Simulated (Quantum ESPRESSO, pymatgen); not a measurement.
# LiTaO3: is the PBE cell converged?, part 2 of 2

A determination of LiTaO3 (doi:10.1107/S010876819600777X, 1997; from the Crystallography Open Database) has the symmetry R3c by its coordinates and, in the standard setting, a = 5.1540 Å, c = 13.7830 Å, at 293 K. Of 1 other database entry left by a screen for date, conditions and known doubts (one for each paper, copies merged, outliers from papers on other subjects dropped), 1 agrees within 0.3 % on the edges; its volume differs by less than 0.1 %. The calculations give a static lattice, without the thermal and zero-point expansion that the measured cell holds, so a cell somewhat smaller than measured can be the better one. The base settings aren't converged: a higher cutoff moves the PBE volume by +0.5 %. Before PBE is judged against this, how far do numerical settings move its result?

Plane-wave DFT relaxations.

So far. Step 3 (PBE, k-mesh 3×3×3): PBE, k-mesh 3×3×3: volume error +2.0 %, against +2.0 % for PBE; the edges move by 0.03 % at most. Step 4 (PBE, cutoff 735 eV): PBE, cutoff 735 eV: volume error +2.5 %, against +2.0 % for PBE; the edges move by 0.18 % at most.

## (5) PBE, cutoff 408 eV

Level of this step: DFT, PBE, plane waves, GBRV 1.5 ultrasoft potentials, scalar-relativistic, no spin, cell and ions relaxed at zero pressure, no thermal or zero-point expansion (Quantum ESPRESSO).

This run takes the base input with another plane-wave cutoff, for wavefunctions and density alike. Stress converges more slowly with the basis than energy does, so cells feel a low cutoff first.

pw.in

```
&control
  calculation = 'vc-relax'
  pseudo_dir = './'
  outdir = './tmp'
  disk_io = 'none'
  tstress = .true.
  tprnfor = .true.
  forc_conv_thr = 3.89e-04
  etot_conv_thr = 1.0e-4
  nstep = 60
/
&system
  ibrav = 0
  nat = 10
  ntyp = 3
  ecutwfc = 30
  ecutrho = 180
  occupations = 'smearing'
  smearing = 'fd'
  degauss = 0.00367
/
&electrons
  conv_thr = 5.0e-08
  mixing_beta = 0.4
  electron_maxstep = 120
/
&ions
/
&cell
  press_conv_thr = 0.15
/
ATOMIC_SPECIES
  Li 6.940 li_pbe_v1.4.uspp.F.UPF
  Ta 180.948 ta_pbe_v1.uspp.F.UPF
  O 15.999 o_pbe_v1.2.uspp.F.UPF
CELL_PARAMETERS angstrom
  2.57700000 1.48783164 4.59433333
  -2.57700000 1.48783164 4.59433333
  0.00000000 -2.97566329 4.59433333
ATOMIC_POSITIONS crystal
  Li 0.28080000 0.28080000 0.28080000
  Li 0.78080000 0.78080000 0.78080000
  Ta 0.00090000 0.00090000 0.00090000
  Ta 0.50090000 0.50090000 0.50090000
  O 0.11927000 0.36370000 0.72643000
  O 0.72643000 0.11927000 0.36370000
  O 0.36370000 0.72643000 0.11927000
  O 0.22643000 0.86370000 0.61927000
  O 0.86370000 0.61927000 0.22643000
  O 0.61927000 0.22643000 0.86370000
K_POINTS automatic
  6 6 6 0 0 0
```

Command:

```console
$ OMP_NUM_THREADS=1 mpirun -n 4 pw.x -nk 4 -in pw.in > pw.x.log
```

What it wrote:

```text
[banner, memory and clock lines left out]
Program PWSCF v.7.5 starts

          URL

     Message from routine setup:
     using ibrav=0 with symmetry is DISCOURAGED, use correct ibrav instead

     G-vector sticks info

     bravais-lattice index     =            0
     lattice parameter (alat)  =      10.3440  a.u.
     unit-cell volume          =     713.2447 (a.u.)^3
     number of atoms/cell      =           10
[...]
Computing stress (Cartesian axis) and pressure

     negative rho (up, down):  1.939E-01 0.000E+00
          total   stress  (Ry/bohr**3)                   (kbar)     P=      -14.86
[...]
0.00000000  -0.00011030  -0.00000000            0.00      -16.23       -0.00
  -0.00000000  -0.00000000  -0.00008253           -0.00       -0.00      -12.14

     Message from routine punch:
     Nothing written, as per user request (disk_io='none')

     [... timings left out ...]
[key lines of the parts left out:]
!    total energy              =    -507.54032329 Ry
the Fermi energy is    10.7330 ev
convergence has been achieved in  12 iterations
```

Wall time 7.4 min (4 MPI ranks of Arm Neoverse N1, shared host); peak memory 0.54 GiB; 30 min of CPU time.

Conventional cell: a = 5.0913 Å (-1.22 %), c = 13.7088 Å (-0.54 %); volume 10.258 Å³ an atom.

The last calculation, on a fresh basis, leaves -1.49 GPa. That residue limits the comparison, and a cutoff test may show a larger error.

PBE, cutoff 408 eV: volume error -2.9 %, against +2.0 % for PBE; the edges move by 1.78 % at most.

## (6) PBE, k-mesh 8×8×8

This run takes the base input with another k-mesh, to see whether the cell has converged in Brillouin-zone sampling.

pw.in, as its differences from that of step 5:

```diff
@@ -15,4 +15,4 @@
   ntyp = 3
-  ecutwfc = 30
-  ecutrho = 180
+  ecutwfc = 40
+  ecutrho = 240
   occupations = 'smearing'
@@ -51,2 +51,2 @@
 K_POINTS automatic
-  6 6 6 0 0 0
+  8 8 8 0 0 0
```

What it wrote:

```text
[banner, memory and clock lines left out]
Program PWSCF v.7.5 starts

          URL

     Message from routine setup:
     using ibrav=0 with symmetry is DISCOURAGED, use correct ibrav instead

     G-vector sticks info

     bravais-lattice index     =            0
     lattice parameter (alat)  =      10.3440  a.u.
     unit-cell volume          =     713.2447 (a.u.)^3
     number of atoms/cell      =           10
[...]
Computing stress (Cartesian axis) and pressure

     negative rho (up, down):  1.985E-01 0.000E+00
          total   stress  (Ry/bohr**3)                   (kbar)     P=        0.66
[...]
-0.00000000   0.00000405   0.00000000           -0.00        0.60        0.00
  -0.00000000   0.00000000   0.00000541           -0.00        0.00        0.80

     Message from routine punch:
     Nothing written, as per user request (disk_io='none')

     [... timings left out ...]
[key lines of the parts left out:]
!    total energy              =    -507.61967330 Ry
the Fermi energy is     9.6793 ev
convergence has been achieved in  12 iterations
```

Wall time 20 min (4 MPI ranks); peak memory 0.79 GiB; 80 min of CPU time.

Conventional cell: a = 5.1836 Å (+0.57 %), c = 13.9030 Å (+0.87 %); volume 10.784 Å³ an atom.

PBE, k-mesh 8×8×8: volume error +2.0 %, against +2.0 % for PBE; the edges move by 0.00 % at most.

## (7) PBE (QE, PseudoDojo)

The next run changes the settings shown in the input.

pw.in, as its differences from that of step 6:

```diff
@@ -15,4 +15,4 @@
   ntyp = 3
-  ecutwfc = 40
-  ecutrho = 240
+  ecutwfc = 84
+  ecutrho = 336
   occupations = 'smearing'
@@ -32,5 +32,5 @@
 ATOMIC_SPECIES
-  Li 6.940 li_pbe_v1.4.uspp.F.UPF
-  Ta 180.948 ta_pbe_v1.uspp.F.UPF
-  O 15.999 o_pbe_v1.2.uspp.F.UPF
+  Li 6.940 Li.upf
+  Ta 180.948 Ta.upf
+  O 15.999 O.upf
 CELL_PARAMETERS angstrom
@@ -51,2 +51,2 @@
 K_POINTS automatic
-  8 8 8 0 0 0
+  6 6 6 0 0 0
```

What it wrote:

```text
[banner, memory and clock lines left out]
Program PWSCF v.7.5 starts

          URL

     Message from routine setup:
     using ibrav=0 with symmetry is DISCOURAGED, use correct ibrav instead

     G-vector sticks info

     bravais-lattice index     =            0
     lattice parameter (alat)  =      10.3440  a.u.
     unit-cell volume          =     713.2447 (a.u.)^3
     number of atoms/cell      =           10
     number of atomic types    =            3
     number of electrons       =        68.00
     number of Kohn-Sham states=           41
     kinetic-energy cutoff     =      84.0000  Ry
     charge density cutoff     =     336.0000  Ry
     scf convergence threshold =      5.0E-08
     mixing beta               =       0.4000
     number of iterations used =            8  plain     mixing
     energy convergence thresh.=      1.0E-04
     force convergence thresh. =      3.9E-04
     press convergence thresh. =      1.5E-01
     Exchange-correlation= PBE
                           (   1   4   3   4   0   0   0)
     nstep                     =           60

     celldm(1)=  10.343980  celldm(2)=   0.000000  celldm(3)=   0.000000
     celldm(4)=   0.000000  celldm(5)=   0.000000  celldm(6)=   0.000000

     crystal axes: (cart. coord. in units of alat)
               a(1) = (   0.470788   0.271810   0.839332 )
               a(2) = (  -0.470788   0.271810   0.839332 )
               a(3) = (   0.000000  -0.543619   0.839332 )

     reciprocal axes: (cart. coord. in units 2 pi/alat)
               b(1) = (  1.062049  0.613174  0.397141 )
               b(2) = ( -1.062049  0.613174  0.397141 )
               b(3) = (  0.000000 -1.226348  0.397141 )

     PseudoPot. # 1 for Li read from file:
     ./Li.upf
     Pseudo is Norm-conserving, Zval =  3.0
     Generated using ONCVPSP code by D. R. Hamann
     Using radial grid of 1944 points,  4 beta functions with:
                l(1) =   0
                l(2) =   0
                l(3) =   1
[...]
PseudoPot. # 2 for Ta read from file:
     ./Ta.upf
     Pseudo is Norm-conserving + core correction, Zval = 13.0
     Generated using ONCVPSP code by D. R. Hamann
     Using radial grid of 1450 points,  8 beta functions with:
[...]
PseudoPot. # 3 for O  read from file:
     ./O.upf
     Pseudo is Norm-conserving + core correction, Zval =  6.0
     Generated using ONCVPSP code by D. R. Hamann
     Using radial grid of  936 points,  5 beta functions with:
[...]
atomic species   valence    mass     pseudopotential
     Li                3.00     6.94000     Li( 1.00)
     Ta               13.00   180.94800     Ta( 1.00)
     O                 6.00    15.99900     O ( 1.00)

[...]
Generated using ONCVPSP code by D. R. Hamann
     Using radial grid of 1450 points,  8 beta functions with:
[...]
PseudoPot. # 3 for O  read from file:
     ./O.upf
     Pseudo is Norm-conserving + core correction, Zval =  6.0
     Generated using ONCVPSP code by D. R. Hamann
     Using radial grid of  936 points,  5 beta functions with:
[...]
l(4) =   1
                l(5) =   2

     atomic species   valence    mass     pseudopotential
     Li                3.00     6.94000     Li( 1.00)
     Ta               13.00   180.94800     Ta( 1.00)
     O                 6.00    15.99900     O ( 1.00)

      6 Sym. Ops. (no inversion) found ( 3 have fractional translation)

   Cartesian axes

     site n.     atom                  positions (alat units)
         1        Li     tau(   1) = (  -0.0000000  -0.0000000   0.7171177  )
         2        Li     tau(   2) = (   0.0000000  -0.0000000   1.9864915  )
         3        Ta     tau(   3) = (  -0.0000000  -0.0000000   0.0010089  )
         4        Ta     tau(   4) = (   0.0000000  -0.0000000   1.2703828  )
[...]
9        O      tau(   9) = (   0.1151535   0.2808825   1.4455913  )
        10        O      tau(  10) = (   0.1856746  -0.2401671   1.4455913  )

     number of k points=    32  Fermi-Dirac smearing, width (Ry)=  0.0037
     [... k-point list left out ...]

     Dense  grid:    75795 G-vectors     FFT dimensions: (  64,  64,  64)

     Initial potential from superposition of free atoms

     starting charge      67.9890, renormalised to      68.0000
     Starting wfcs are   48 randomized atomic wfcs

     per-process dynamical memory:   133.6 Mb

     Self-consistent Calculation

[...]
total energy              =    -488.72931169 Ry
[...]
iteration # 11     ecut=    84.00 Ry     beta= 0.40
     Davidson diagonalization with overlap
     ethr =  1.97E-11,  avg # of iterations =  3.8

     total energy              =    -488.72931170 Ry
     estimated scf accuracy    <          8.1E-09 Ry

     iteration # 12     ecut=    84.00 Ry     beta= 0.40
     Davidson diagonalization with overlap
     ethr =  1.19E-11,  avg # of iterations =  2.0

     End of self-consistent calculation
     [... eigenvalues left out ...]
     the Fermi energy is     9.6106 ev

!    total energy              =    -488.72931170 Ry
     estimated scf accuracy    <          3.7E-11 Ry
     smearing contrib. (-TS)   =      -0.00000000 Ry
     internal energy E=F+TS    =    -488.72931170 Ry

     The total energy is F=E-TS. E is the sum of the following terms:
     one-electron contribution =    -151.19617884 Ry
     hartree contribution      =     105.94314876 Ry
     xc contribution           =    -116.29740145 Ry
     ewald contribution        =    -327.17888017 Ry

     convergence has been achieved in  12 iterations

     Forces acting on atoms (cartesian axes, Ry/au):

[...]
atom    9 type  3   force =     0.00001307   -0.00001869   -0.00000366
     atom   10 type  3   force =    -0.00002272   -0.00000197   -0.00000366

     Total force =     0.000058     Total SCF correction =     0.000007
     SCF correction compared to forces is large: reduce conv_thr to get better values

     Computing stress (Cartesian axis) and pressure
```

It took 24 min on 4 MPI ranks; peak memory 0.75 GiB.

The run was cut off at its time limit.

The time limit ended the run. More cores or a longer limit might finish it.

## (8) Side by side

| run | Δa (%) | Δc (%) | c/a | ΔV (%) | largest atom shift from the start (Å) | wall time |
| --- | --- | --- | --- | --- | --- | --- |
| PBE | +0.57 | +0.87 | 2.6821 | +2.0 | 0.018 | 10 min |
| PBE, k-mesh 3×3×3 | +0.56 | +0.90 | 2.6832 | +2.0 | 0.021 | 3.5 min |
| PBE, cutoff 735 eV | +0.75 | +0.97 | 2.6800 | +2.5 | 0.018 | 16 min |
| PBE, cutoff 408 eV | -1.22 | -0.54 | 2.6926 | -2.9 | 0.058 | 7.4 min |
| PBE, k-mesh 8×8×8 | +0.57 | +0.87 | 2.6821 | +2.0 | 0.018 | 20 min |

The measured c/a is 2.6742. Shifts are changes of fractional coordinates times the final cell. Quantum ESPRESSO times are on 4 MPI ranks of Arm Neoverse N1, shared host.

## (9) Results

| Quantity | Value |
| --- | --- |
| measured volume | 10.569 Å³ an atom |
| PBE, base settings | 10.784 Å³ an atom (+2.0 %) |
| range over the runs of the table | -2.9 to +2.5 % |

What this shows: Among the runs of the table, settings move the PBE volume by 5.0 points at most (PBE, cutoff 408 eV) and single edges by 1.79 %, against a volume error of +2.0 % in the base run. A denser mesh and a higher cutoff move no edge by more than 0.18 %, so the base run isn't converged beyond that, and a plateau wasn't shown. Thermal and zero-point motion add to the measured volume, from a few tenths of a percent in stiff or open networks to a few percent in soft salts, soft metals and crystals of the lightest elements. A static lattice lacks it, so the fair target lies below the measured volume, by an amount that wasn't calculated. No run shown here has spin-orbit coupling, which can matter for elements this heavy. The series held 10 more runs that this account leaves out, of which 2 used unsound settings on purpose. Their results may lie outside the ranges given here.

[Logs are printed without paths, hosts, clocks, repeated set-up lines and the standing remarks that a program may print on its own settings, such as how far it seeks lower states.]

[Hosts, paths, dates, database ids (printed as entryN), source tags and the programs' standing remarks are cut or masked in the printed files.]

[Quantum ESPRESSO's closing line is left out.]
